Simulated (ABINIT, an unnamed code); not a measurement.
## LuAs: heat capacity C_V against temperature, fitted and tested on a withheld row

System: LuAs, 1 Lu and 1 As in the cell, space group Fm-3m. Cell as run: a = 4.027, b = 4.027, c = 4.027 Å, angles 60.0, 60.0, 60.0°, 2 atoms.

Method: DFT PBE, scalar-relativistic, plane waves, PseudoDojo norm-conserving pseudopotentials (ABINIT 10.8.3). Settings shared by all rows: cutoff 46 Ha, 8×8×8 k-mesh, nonlocal form Legendre, Gaussian occupations, smearing width 0.01 Ha, 2×2×2 q-mesh, DOS mesh 14×14×14. The base run prints -0.49 GPa, mostly the error of a finite basis; the relaxation, with a smoothed and higher cutoff, had brought the cell to rest. These are harmonic frequencies at zero temperature: anharmonic shifts and linewidths and thermal expansion are left out. Spin-orbit coupling is left out, which can matter for the heavy elements here. Electron-phonon sums were run after this but are left out, since no second program bore their λ out within 30 %; a λ that a log prints is not taken as a result. The cutoff lies under the value recommended for these files.

Harmonic thermodynamic functions per atom, summed over the density of states scaled to three modes an atom; melting is ignored.

Computed values, one withheld:

| temperature (K) | heat capacity C_V (J/mol-atom/K) |
| --- | --- |
| 0 | 0.00 |
| 50 | 9.69 |
| 100 | 18.52 |
| 200 | 23.03 |
| 300 | 24.06 |
| 400 | ? |
| 500 | 24.62 |
| 600 | 24.72 |
| 700 | 24.78 |
| 800 | 24.82 |
| 900 | 24.84 |
| 1000 | 24.86 |

Q: Fit the rows given and predict the heat capacity C_V at temperature = 400 K.

**Law.** At high temperature the harmonic heat capacity approaches 3R as C_V = 3R (1 − Θ²/20T² + b/T⁴), a parabola in 1/T², with Θ the second-moment Debye temperature. Only rows above 0.85 × 3R are used. In symbols, C_V = c0 + c1 w + c2 w², w = 10⁴/T², with heat capacity C_V in J/mol-atom/K.

**Fit.** Least squares on 8 rows gives c0 = 24.9441, c1 = -8.1828 and c2 = 2.1032.

| temperature (K) | w | computed | fit | computed − fit |
| --- | --- | --- | --- | --- |
| 200 | 0.25 | 23.03 | 23.030 | 0.000 |
| 300 | 0.11111 | 24.06 | 24.061 | -0.001 |
| 500 | 0.04 | 24.62 | 24.620 | 0.000 |
| 600 | 0.027778 | 24.72 | 24.718 | 0.002 |
| 700 | 0.020408 | 24.78 | 24.778 | 0.002 |
| 800 | 0.015625 | 24.82 | 24.817 | 0.003 |
| 900 | 0.012346 | 24.84 | 24.843 | -0.003 |
| 1000 | 0.01 | 24.86 | 24.862 | -0.002 |

The intercept, 24.94, stands against 3R = 24.94 J/(mol K). From the linear term, Θ = √(−20 × 10⁴ c1 / c0) = 256 K.

**Prediction.** At temperature = 400 K, w = 0.0625, so the law predicts 24.441 J/mol-atom/K. The computed value is 24.44 J/mol-atom/K, within one unit of its last digit of the prediction. The row lies between fitted rows, so this is an interpolation. The miss is of the size of the rounding of the printed values.

Wall times in the study that this comes from, which may hold more runs than are used here (ABINIT, PBE, LuAs, 2 atoms, k-mesh 8×8×8, cutoff 46 Ha), on shared hosts:

| run | q-mesh | hardware | wall time |
| --- | --- | --- | --- |
| single point | – | 16 MPI ranks of Arm Neoverse V1 | 28 s |
| phonons by linear response | 2×2×2 | 16 MPI ranks of Arm Neoverse V1 | 21 min |
| phonon density of states | 2×2×2 | 1 thread of Arm Neoverse V1 | 0.62 s |

Each time is that of one step. Some steps read the files of earlier runs, which need not all be listed here.

[Hosts, paths, dates, database ids (printed as entryN), source tags and the programs' standing remarks are cut or masked in the printed files.]
